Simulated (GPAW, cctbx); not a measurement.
# Bonding in Co as X-rays see it

Question: by how much does bonding change the X-ray structure factors of Co, how firmly does DFT give the change, and what does a routine refinement make of it?

**The experiment.** Quantitative convergent-beam electron diffraction near zone axes, 10 to 20 patterns a value, Debye–Waller factors refined with them and taken out, at 100 K (X. Sang, A. Kulovits, G. Wang and J. Wiezorek, arXiv:1210.6381 (2012)). Static X-ray structure factors in e, half the cell's value: 100 9.97 ± 0.02, 002 19.41 ± 0.05, 101 16.29 ± 0.02.

The cell is fixed at the measured lattice constants. All numbers below are calculated, apart from the measured values cited.

Structure: P6_3/mmc (no. 194), a = 2.5030 Å, b = 2.5030 Å, c = 4.0590 Å, α = 90.00°, β = 90.00°, γ = 120.00°.

| atom | mult. | x | y | z |
| --- | --- | --- | --- | --- |
| Co1 | 2 | 1/3 | 2/3 | 3/4 |

**1. The all-electron density**

X-rays see the whole electron density, so the PAW density is rebuilt with its core regions. Subtracting spherical free atoms from the same code cancels the cores and leaves the deformation density Δρ, the part due to bonding.

Settings: PBE, 700 eV, 18×18×10 k-points (along the axes of the calculation cell), Fermi–Dirac width 0.05 eV, spin-polarised; primitive cell of 2 atoms.

```console
$ OMP_NUM_THREADS=1 mpirun -n 4 gpaw python run.py > gpaw.log
```

```text
|iter:   1|       0s |  -16.475062 | +0.49 |       |  +4.0063|
|iter:   2|       4s |  -16.473472 | -2.01 | -1.20 |  +3.9726|
|iter:   3|       8s |  -16.515441 | -2.47 | -1.24 |  +3.6916|
...
|iter:   8|      28s |  -16.570985c| -6.39 | -3.28 |  +3.2144|
|iter:   9|      31s |  -16.570984c| -7.23 | -3.90 |  +3.2163|
|iter:  10|      34s |  -16.570984c| -7.68c| -4.63c|  +3.2164|
```

```text
grid (32, 32, 50)  electrons 54.000  moved by bonding 0.121 e
deformation density beyond 0.5 A of the nuclei: max 0.029, min -0.030 e/A^3
atom        x       y       z   Voronoi charge  moment
Co1    0.3333  0.6667  0.7500     -0.000       1.69
Co2    0.6667  0.3333  0.2500     -0.000       1.69
mean inner potential of superposed free atoms 28.465 V
total magnetic moment 3.216 muB
```

Deformation density in a plane through the shortest contact of the Co atom at the origin, in 0.01 e/Å³ (clipped at ±99); x from -1.6 to 4.1 Å, y from 2.4 down to -2.4 Å:

```text
 -1   .   .   .  -2  -1   0   0   1   1  -1  -1   0   2   2   2
 -1   2   .   0  -1   1   1   1   1   0   0   0   0   1   1   2
  1  -1  -1  -1   1   2   2   2   1   0   0   0   0   1   1   1
  2   2   1   2   2   2   2   2   2   1   0  -1   0   1   0   0
  2   2   1   0  -1  -1   1   2   2   1  -2  -3  -1   0   0   0
  1   2   0   0   .   1  -1   1   1  -1   1   .   1  -2  -1   0
  0   0  -2   2   .   .   0   1   1   0   .   .   2  -2   0   0
  0  -1  -2   1   .   1  -1   1   1  -1   1   .   0   0   2   1
  0   0   0  -1  -3  -2   1   2   2   1  -1  -1   0   1   2   2
  0   0   1   0  -1   0   1   2   2   2   2   2   2   1   2   2
  1   1   1   0   0   0   0   1   2   2   2   1  -1  -1  -1   1
  2   1   1   0   0   0   0   1   1   1   1  -1   0   .   2  -1
  2   2   2   0  -1  -1   1   1   0   0  -1  -2   .   .   .  -1
```

Atoms in or within 0.15 Å of the plane: Co (3.3, -2.4), Co (0.0, 0.0), Co (2.5, 0.0), Co (-0.8, 2.4) Å. Dots mark points within about 0.45 Å of a nucleus; large values next to them are atomic features.

Along the shortest contact from the Co atom at the map's origin, Co–Co at 2.49 Å, Δρ is +0.02 e/Å³ at the midpoint; the highest value on the line, +0.02, lies at the edge of the range, 0.5 Å from Co, and is an atomic rather than a bond feature: little piles up between the atoms, as is usual in a metallic crystal, which this run finds. Point values carry grid noise of about 0.01 e/Å³. The cell's moment is 3.22 μB; the largest inside an atomic sphere is 1.69 μB. The run needed 10 iterations, 44 s on 4 cores of Arm Neoverse V1 (shared host), peak memory 0.85 GiB.

**2. From the density to structure factors**

The Fourier components of Δρ, added to those of the free atoms, give the static X-ray structure factors; the Mott–Bethe relation turns them into the Fourier components V of the potential that fast electrons feel.

```text
static structure factors of the conventional cell: F in electrons, V (Mott-Bethe) in volts
   h  k  l      d  |F| table  |F| free   |F| DFT   change   |V| free  |V| DFT  change %
   1  0  0  2.1677    20.031    19.922    19.942    0.020     6.922    6.902     -0.3
   0  0  2  2.0295    38.990    38.760    38.734   -0.026    13.064   13.086      0.2
   1  0  1  1.9121    32.880    32.681    32.632   -0.050    10.717   10.755      0.4
   1  0  2  1.4815    16.521    16.448    16.431   -0.017     4.820    4.828      0.2
   1  1  0  1.2515    29.406    29.340    29.347    0.007     8.039    8.036     -0.0
   1  0  3  1.1478    23.803    23.773    23.778    0.005     6.304    6.303     -0.0
   2  0  0  1.0838    13.104    13.097    13.082   -0.015     3.399    3.403      0.1
   1  1  2  1.0652    25.825    25.815    25.808   -0.006     6.657    6.658      0.0
   2  0  1  1.0471    22.037    22.032    22.033    0.002     5.645    5.644     -0.0
   0  0  4  1.0148    24.754    24.757    24.759    0.003     6.267    6.267     -0.0
   2  0  2  0.9560    11.729    11.739    11.741    0.001     2.903    2.903     -0.0
   1  0  4  0.9190    11.309    11.325    11.310   -0.014     2.756    2.758      0.1
```

The largest X-ray change is -0.05 e on 101, 0.2 % of |F|. For electrons V goes as (Z − F)/g², so a change of F counts against Z − F, which is small at low angle and wherever the atoms' terms cancel: |V| of 101 moves by +0.4 % (10.72 to 10.76 V) against -0.2 % in |F|. The tabulated Hartree–Fock atoms differ from the free DFT atoms by up to 0.23 e, so the choice of reference atom matters too.

Against the measurement (e, half the cell's value):

```csv
hkl,measured,s.u.,free atoms,PBE,error
100,9.97,0.02,9.961,9.971,+0.001
002,19.41,0.05,19.380,19.367,-0.043
101,16.29,0.02,16.340,16.316,+0.026
```

R = Σ|ΔF|/ΣF goes from 0.20 % for free atoms to 0.15 % with bonding; the worst miss is 002, -0.043 e, 0.9 s.u.

**3. Which functional?**

The same geometry is run with other functionals, to see whether the bonding signal is larger than the spread between approximations. Free atoms are LDA for LDA and PBE otherwise; meta-GGAs and hybrids keep PBE cores. Any other changed setting is in the row's label.

| run | ΔF 101 (e) | ΔF 002 (e) | ΔF 100 (e) | moved (e) | R vs measured (%) | time |
| --- | --- | --- | --- | --- | --- | --- |
| PBE | -0.050 | -0.026 | +0.020 | 0.121 | 0.15 | 44 s |
| LDA | -0.045 | -0.019 | +0.024 | 0.117 | 0.15 | 40 s |
| RPBE | -0.044 | -0.022 | +0.021 | 0.134 | 0.15 | 42 s |
| revPBE | -0.046 | -0.023 | +0.021 | 0.130 | 0.15 | 43 s |
| SCAN | -0.060 | -0.034 | +0.011 | 0.131 | 0.16 | 2.7 min |
| r2SCAN | -0.055 | -0.029 | +0.014 | 0.131 | 0.15 | 2.4 min |
| PBE no spin (unsound) | -0.056 | -0.022 | +0.020 | 0.131 | 0.14 | 20 s |

At the base's settings ΔF(101) spans -0.060 to -0.044 e, a spread of 32 % of the PBE value; over the three listed reflections the spread is at most 65 %, so the sign holds and the size hangs on the functional. Against experiment the order is LDA (0.15 %), r2SCAN (0.15 %), PBE (0.15 %) and revPBE (0.15 %), last SCAN (0.16 %). The mean s.u. is 0.20 % on the same scale. The run marked unsound (spin polarisation left out of a ferromagnet) misses ΔF(101) by 0.006 e. Times are from shared hosts.

**4. What a spherical-atom refinement makes of it**

Routine crystallography fits spherical atoms. To see the bias, intensities are simulated from tabulated atoms plus the DFT change ΔF, so that bonding alone can misfit (1306 reflections of the full sphere, merged to the counts below, to 0.4 Å, 1.5 % proportional noise plus counting noise, assumed isotropic U as listed, Δρ smeared by the mean U) and refined with cctbx over different ranges.

| range | data | R1 | GooF | U Co1 (true 0.0048) | largest shift (Å) | Δρ max, min (e/Å³) |
| --- | --- | --- | --- | --- | --- | --- |
| all data | 89 | 0.0031 | 1.09 | 0.0048 | 0.0000 | 0.25, -0.24 |
| low resolution, d > 0.84 | 13 | 0.0031 | 1.26 | 0.0047 | 0.0000 | 0.12, -0.17 |
| high order, d < 0.75 | 71 | 0.0030 | 1.04 | 0.0048 | 0.0000 | 0.23, -0.13 |

With all data GooF is 1.09, so at this noise the bonding hardly shows; the top residual peak lies 1.49 Å from Co and 1.49 Å from Co, between them. No U is off by more than 3 s.u. at low resolution. Symmetry fixes every coordinate, so the shifts are zero by construction.

**5. Answer**

Bonding moves 0.12 e in the primitive cell of Co and changes the structure factors of the conventional cell in the table above by at most 0.05 e (101, 0.2 %). That takes R against the measured values from 0.20 to 0.15 %, though 002 gets worse. The shortest bond, Co–Co, has Δρ = +0.02 e/Å³ at its midpoint, with no localised bond charge. At the base's settings ΔF(101) spans -0.060 to -0.044 e, a spread of 32 % of the PBE value; over the three listed reflections the spread is at most 65 %, so the sign holds and the size hangs on the functional. With all data GooF is 1.09, so at this noise the bonding hardly shows. Limits: static density, frozen cores, no spin–orbit coupling.

[Outputs are excerpts: Python notices, other lines and further rows are left out; steps that failed or that the build refused (PBEsol, TPSS) are not shown.]

[Logs are printed without paths, hosts, clocks, repeated set-up lines and the standing remarks that a program may print on its own settings, such as how far it seeks lower states.]
